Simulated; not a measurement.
# GaP (F-43m): Cl_P, q = −1

Aim: the structure, spin and electronic states of Cl_P in GaP (F-43m) with charge −1. The model is a cell of 54 host atoms with 1 P taken out and 1 Cl put in.

Main program and level: unnamed code; plane-wave PAW DFT, r2SCAN and HSE06; relaxation and single points of a defect supercell at fixed charge in a uniform background.

Most raw output is cut from this account.

### Step 1. The starting structure

The cell holds 54 atoms: 27 Ga, 26 P and 1 Cl. Cell: a = 11.565 Å, b = 11.565 Å, c = 11.565 Å, α = 60.0°, β = 60.0°, γ = 60.0°. It derives from GaP (space group F-43m). Nearest the centre at fractional (0.583, 0.583, 0.250): Cl26 at 0.00 Å, Ga33 at 2.36 Å, Ga45 at 2.36 Å, Ga49 at 2.36 Å, Ga51 at 2.36 Å, P8 at 3.85 Å, P20 at 3.85 Å, P10 at 3.85 Å. The cell carries charge −1.

As a file:

```xyz
54
Lattice="0.0000 8.1774 8.1774 8.1774 0.0000 8.1774 8.1774 8.1774 0.0000" Properties=species:S:1:pos:R:3 pbc="T T T"
Ga    0.0000    0.0000    0.0000
P     4.0887    4.0887    4.0887
Ga    2.7258    2.7258    0.0000
P     6.8145    6.8145    4.0887
Ga    5.4517    5.4517    0.0000
P     9.5404    9.5404    4.0887
Ga    2.7258    0.0000    2.7258
P     6.8145    4.0887    6.8145
Ga    5.4516    2.7258    2.7258
P     9.5403    6.8145    6.8145
Ga    8.1774    5.4517    2.7258
P    12.2662    9.5404    6.8145
Ga    5.4517    0.0000    5.4517
P     9.5404    4.0887    9.5404
Ga    8.1774    2.7258    5.4517
P    12.2662    6.8145    9.5404
Ga   10.9033    5.4517    5.4517
P    14.9920    9.5404    9.5404
Ga    0.0000    2.7258    2.7258
P     4.0887    6.8145    6.8145
Ga    2.7258    5.4516    2.7258
P     6.8145    9.5403    6.8145
Ga    5.4517    8.1774    2.7258
P     9.5404   12.2662    6.8145
Ga    2.7258    2.7258    5.4516
Cl    6.8145    6.8145    9.5403
Ga    5.4516    5.4516    5.4516
P     9.5403    9.5403    9.5403
Ga    8.1774    8.1774    5.4516
P    12.2662   12.2662    9.5403
Ga    5.4517    2.7258    8.1774
P     9.5404    6.8145   12.2662
Ga    8.1774    5.4516    8.1774
P    12.2662    9.5403   12.2662
Ga   10.9033    8.1774    8.1774
P    14.9920   12.2662   12.2662
Ga    0.0000    5.4517    5.4517
P     4.0887    9.5404    9.5404
Ga    2.7258    8.1774    5.4517
P     6.8145   12.2662    9.5404
Ga    5.4517   10.9033    5.4517
P     9.5404   14.9920    9.5404
Ga    2.7258    5.4517    8.1774
P     6.8145    9.5404   12.2662
Ga    5.4516    8.1774    8.1774
P     9.5403   12.2662   12.2662
Ga    8.1774   10.9033    8.1774
P    12.2662   14.9920   12.2662
Ga    5.4517    5.4517   10.9033
P     9.5404    9.5404   14.9920
Ga    8.1774    8.1774   10.9033
P    12.2662   12.2662   14.9920
Ga   10.9033   10.9033   10.9033
P    14.9920   14.9920   14.9920
```

The host's dielectric constants go in as inputs: 10.68 for the electrons alone, 12.72 with the ions, computed on the host (DFPT, PBEsol).

The cell's shortest repeat is 11.6 Å.

Spin is on, and the cell's moment is fixed at 1 μB.

### Step 2. Relaxation, r2SCAN

Random displacements of about 0.05 Å break the site symmetry at the start, so that the relaxation can reach a distorted minimum if there is one. Forces are taken on a 2×2×2 shifted mesh. The cell holds 1 electron more than the neutral one, with a uniform background that keeps it neutral on the whole. The electron count is odd, so at least one spin is unpaired; this run locks the moment at 1 μB.

Input file qm1_M1.relax/input.yaml:

```yaml
crystal:
  lattice:
    - [0.0, 2.7258125, 2.7258125]
    - [2.7258125, 0.0, 2.7258125]
    - [2.7258125, 2.7258125, 0.0]
  atoms:
    - { symbol: Ga, position: [0.0, 0.0, 0.0] }
    - { symbol: P, position: [0.75, 0.75, 0.75] }
  supercell: [3, 3, 3]
  defects: [{ substitution: { at: 25, symbol: Cl } }]
total_charge: -1
basis:
  ecutwfc: 500
  xc_grid: 2
hamiltonian:
  xc: r2scan
  pseudopotentials: { kind: paw, paw: { folder: soft_1 } }
kpoints:
  mp_grid: { grid: [2, 2, 2], shift: [0.5, 0.5, 0.5] }
magnetization:
  spin_polarized: true
  initial_magnetization: 1
  spin_locking: { lock_magnetization: hard }
scf:
  occupations: { method: fixed }
  max_iter: 60
output:
  forces: true
  charged_corrections:
    epsilon: 10.68
    static_epsilon: 12.72
    defect_position: [0.583333, 0.583333, 0.25]
relax:
  f_tol: 0.02
  max_steps: 60
  random_displacement: { amplitude: 0.05, seed: 7303 }
checkpoint:
  write: "../qm1_M1.relax.run"
  compress: false
  write_wavefunctions: true
  write_every: 100000
```

Launch:

```console
$ dft run input.yaml --threads 32 --pin off --max-ram 84787MiB --backend cuda --events-out ev --progress --plain --runs-dir out --max-vram 78GiB
```

Wall time 30 s (1 × NVIDIA GB200 with 32 threads of Arm Neoverse V2, shared host); peak memory 5.1 GiB.

Step by step:

```
step  energy less that of the first step (eV)  largest force component (eV/Å)
   1                                   0.0000                          1.1978
   2                                  -1.1223                          0.5630
   3                                  -1.3762                          0.2752
   4                                  -1.4555                          0.0939
   5                                  -1.4552                          0.0895
   6                                  -1.4651                          0.0935
   7                                  -1.4688                          0.0237
   8                                  -1.4698                          0.0040
```

Relaxation step 5 was tried and not accepted.

The atoms that moved most (Å, from the sites as typed, ahead of the random displacement, the mean shift of all atoms taken out):

```csv
atom,dx,dy,dz,length
Cl26,-0.327,-0.327,-0.327,0.567
Ga45,-0.156,0.157,-0.156,0.271
Ga49,-0.156,-0.156,0.156,0.271
Ga33,0.156,-0.156,-0.156,0.270
Ga9,0.033,0.008,0.028,0.044
Ga37,0.028,0.033,0.008,0.044
Ga21,0.008,0.033,0.028,0.044
Ga13,0.033,0.028,0.008,0.044
```

The largest force component ends at 0.0040 eV/Å, within the tolerance of 0.02 eV/Å. The energy fell by 1.47 eV, counted from the randomly displaced start.

Neighbours of Cl26 at the end:

| atom | distance (Å) |
| --- | --- |
| Ga33 | 2.500 |
| Ga49 | 2.500 |
| Ga45 | 2.501 |
| Ga51 | 2.918 |
| P8 | 3.447 |
| P30 | 3.447 |
| P20 | 3.447 |
| P36 | 3.906 |
| P48 | 3.906 |
| P22 | 3.906 |
| P10 | 3.906 |
| P38 | 3.906 |
| P14 | 3.906 |

### Step 3. Single point on the relaxed structure

This run also reports how far each state near the gap is spread, and the spin density at the nuclei.

Input file qm1_M1.semi/input.yaml:

```yaml
crystal:
  checkpoint: "../qm1_M1.relax.run"
  host: checkpoint
total_charge: -1
basis:
  ecutwfc: 500
  xc_grid: 2
hamiltonian:
  xc: r2scan
  pseudopotentials: { kind: paw, paw: { folder: soft_1 } }
kpoints:
  mp_grid: { grid: [2, 2, 2], shift: [0.5, 0.5, 0.5] }
magnetization:
  spin_polarized: true
  initial_magnetization: 1
  spin_locking: { lock_magnetization: hard }
scf:
  occupations: { method: fixed }
  max_iter: 60
output:
  forces: true
  charged_corrections:
    epsilon: 10.68
    static_epsilon: 12.72
    defect_position: [0.583333, 0.583333, 0.25]
  eigenvalues: true
  eigenstates: { localisation: true }
  efg: {}
checkpoint:
  read: "../qm1_M1.relax.run"
  write: "../qm1_M1.semi.run"
  compress: false
  write_wavefunctions: false
  write_every: 100000
```

Wall time 7.7 s (1 × NVIDIA GB200 with 32 threads); peak memory 3.2 GiB; 1.9 min of CPU time.

From eigenstates.tsv, first k-point; energies on the run's zero. The participation number counts the atoms that a state is spread over, of 54; bands count from 0.

```csv
spin,band,energy (eV),occupation,participation,largest share on,share
down,238,5.899,1.00,42.1,P52,0.04
down,239,6.097,1.00,40.8,P28,0.05
down,240,6.098,1.00,40.8,P32,0.05
down,241,6.638,1.00,38.4,P54,0.04
down,242,6.638,1.00,38.4,P40,0.04
down,243,8.347,1.00,16.8,Ga33,0.10
down,244,8.898,0.00,46.4,P6,0.04
down,245,8.975,0.00,52.5,Ga45,0.03
down,246,8.975,0.00,52.5,Ga33,0.03
down,247,8.992,0.00,29.7,Ga51,0.12
down,248,9.245,0.00,41.3,Ga51,0.06
up,239,6.079,1.00,41.6,P52,0.04
up,240,6.079,1.00,41.6,P52,0.04
up,241,6.623,1.00,38.7,P54,0.04
up,242,6.623,1.00,38.7,P40,0.04
up,243,8.024,1.00,9.6,Ga51,0.27
up,244,8.687,1.00,24.2,Ga51,0.10
up,245,8.902,0.00,46.8,P6,0.04
up,246,8.958,0.00,52.8,Ga45,0.03
up,247,8.959,0.00,52.8,Ga33,0.02
up,248,9.168,0.00,48.4,P52,0.03
up,249,9.279,0.00,40.6,Ga31,0.04
```

Under r2SCAN at the first k-point of a 2×2×2 shifted mesh, the highest filled state is spin up, spread over 24 of 54 atoms, and the lowest empty one, 0.21 eV above it, is spin down, spread over 46 of 54 atoms.

The largest moments in the atoms' spheres: Ga51 0.15, Cl26 0.05, P28 0.03, P32 0.03, P44 0.03, P20 0.01 μB.

Contact couplings A = (2/3) μ0 ge μB gN μN ρs / (2S h), for each element's most abundant magnetic isotope:

```
atom  isotope  distance from the centre (Å)  contact spin density (e/Å³)  A (MHz)
Ga51     69Ga                          2.35                         15.8   2524.4
Ga15     69Ga                          5.94                        0.863    137.6
Ga53     69Ga                          5.94                        0.863    137.5
Ga39     69Ga                          5.94                        0.863    137.5
 P32      31P                          3.86                        0.510    137.0
 P28      31P                          3.87                        0.510    137.0
 P44      31P                          3.86                        0.510    136.9
 P30      31P                          3.89                        0.346     92.8
 P20      31P                          3.90                        0.346     92.8
  P8      31P                          3.90                        0.346     92.7
```

### Step 4. Levels and charges at this geometry, HSE06

Exact exchange opens the gap and lessens the self-interaction that spreads bound carriers; this run is a single point, since a relaxation would cost many times more. This run also reports how far each state near the gap is spread, and the spin density at the nuclei.

qm1_M1.hybm/input.yaml, as its differences from qm1_M1.semi/input.yaml of step 3:

```diff
@@ -5,6 +5,6 @@
 basis:
-  ecutwfc: 500
+  ecutwfc: 420
   xc_grid: 2
 hamiltonian:
-  xc: r2scan
+  xc: hse06
   pseudopotentials: { kind: paw, paw: { folder: soft_1 } }
@@ -29,4 +29,3 @@
 checkpoint:
-  read: "../qm1_M1.relax.run"
-  write: "../qm1_M1.semi.run"
+  write: "../qm1_M1.hybm.run"
   compress: false
```

It took 76 s on 1 × NVIDIA GB200 with 32 threads; peak memory 5.3 GiB.

Under HSE06 at a 2×2×2 shifted mesh the largest force component on this structure is 0.06 eV/Å.

Under HSE06 at the first k-point of a 2×2×2 shifted mesh, the highest filled state is spin up, spread over 24 of 54 atoms, and the lowest empty one, 0.31 eV above it, is spin down, spread over 47 of 54 atoms.

The largest moments in the atoms' spheres: Ga51 0.15, Cl26 0.05, P28 0.03, P32 0.03, P44 0.03, P20 0.01 μB.

Isotropic hyperfine couplings from the contact spin densities (Fermi contact term with core polarisation, no dipolar part), the largest:

```
atom  isotope  distance from the centre (Å)  contact spin density (e/Å³)  A (MHz)
Ga51     69Ga                          2.35                         16.2   2588.7
 P32      31P                          3.86                        0.512    137.4
 P28      31P                          3.87                        0.512    137.4
 P44      31P                          3.86                        0.512    137.3
Ga15     69Ga                          5.94                        0.771    122.9
```

From the caveats of place-levels on the HSE06 run of this state at a 2×2×2 shifted mesh, each cut to its opening words:

- charge −1 (1 μB): how wide its charge is, is not read beside other atoms or cores, and a band state would take no correction
- charge −1 (1 μB): a band-filling correction moves a carrier to the host's band edge, which changes its energy by -0.048 eV
- charge −1 (1 μB): its alignment with the host at atomic sites is doubtful: the mean over the far sites moves by +0.0608 eV from their farther parts to their nearer, more than [...]
- charge −1 (1 μB): it set out from the moments of a save, which an earlier run chose
- charge −1 (1 μB): flagged: stability check not made

### Step 5. Summary of results

| Item | Value |
| --- | --- |
| charge | −1 |
| total moment | 1.00 μB, locked in the input |
| energy gained in the first finished relaxation of this state as set up | 1.47 eV, from the randomly displaced start |
| largest displacement from the ideal sites (r2SCAN) | 0.57 Å |
| neighbours of Cl26 (r2SCAN) | Ga 2.50, Ga 2.50, Ga 2.50, Ga 2.92, P 3.45, P 3.45, P 3.45 Å |
| move of Cl26 off its site | 0.57 Å |
| highest filled state at the first k-point (r2SCAN, 2×2×2 shifted mesh) | spin up, spread over 24 of 54 atoms |
| lowest empty state at the first k-point (r2SCAN, 2×2×2 shifted mesh) | 0.21 eV above it, spin down, spread over 46 of 54 atoms |
| largest moment in an atom's sphere (r2SCAN, 2×2×2 shifted mesh) | 0.15 μB on Ga51, 2.3 Å from the centre |
| highest filled state at the first k-point (HSE06, 2×2×2 shifted mesh) | spin up, spread over 24 of 54 atoms |
| lowest empty state at the first k-point (HSE06, 2×2×2 shifted mesh) | 0.31 eV above it, spin down, spread over 47 of 54 atoms |
| largest moment in an atom's sphere (HSE06, 2×2×2 shifted mesh) | 0.15 μB on Ga51, 2.3 Å from the centre |

**Reading.** At charge −1 the cell relaxes by 1.47 eV from its start (a figure that depends in part on that start) in its first finished relaxation; after the last one (r2SCAN) atoms stand up to 0.57 Å from the ideal sites; at the first k-point (r2SCAN, 2×2×2 shifted mesh) the highest filled state is spread over 24 of 54 atoms and the lowest empty one lies 0.21 eV above it. place-levels (HSE06) holds charge −1 at 1 μB, and puts (0/−1) at 2.38 eV (with band filling) above the valence top, with a gap of 2.29 eV. The energy fell by 1.470 eV from the randomly displaced start; against the sites as typed, Cl26 ends farthest off, by 0.57 Å, once the mean shift is taken out. Under r2SCAN at a 2×2×2 shifted mesh, the place-levels run that reads this state adds a band-filling term of -0.14 eV, which it does where it finds carriers beyond a band edge of the host. Under r2SCAN the spin or a carrier reads as spread out; as far as it is, those hyperfine couplings shrink as the cell grows and aren't those of a centre alone. Under HSE06 at a 2×2×2 shifted mesh, the place-levels run that reads this state adds a band-filling term of -0.05 eV, which it does where it finds carriers beyond a band edge of the host. Under HSE06 the spin or a carrier reads as spread out; as far as it is, those hyperfine couplings shrink as the cell grows and aren't those of a centre alone. Limits (r2SCAN results): r2SCAN makes the gap too small and tends to spread out bound carriers.

[Logs are printed without paths, hosts, clocks, repeated set-up lines and the standing remarks that a program may print on its own settings, such as how far it seeks lower states.]

[Hosts, paths, dates, database ids (printed as entryN), source tags and the programs' standing remarks are cut or masked in the printed files.]

[A defect's name tells the site on which it was built; relaxed atoms can leave that site.]

[For some hosts the program warned that the k-mesh of the response run may be too coarse for force constants and the static dielectric constant; such warnings are not shown here.]
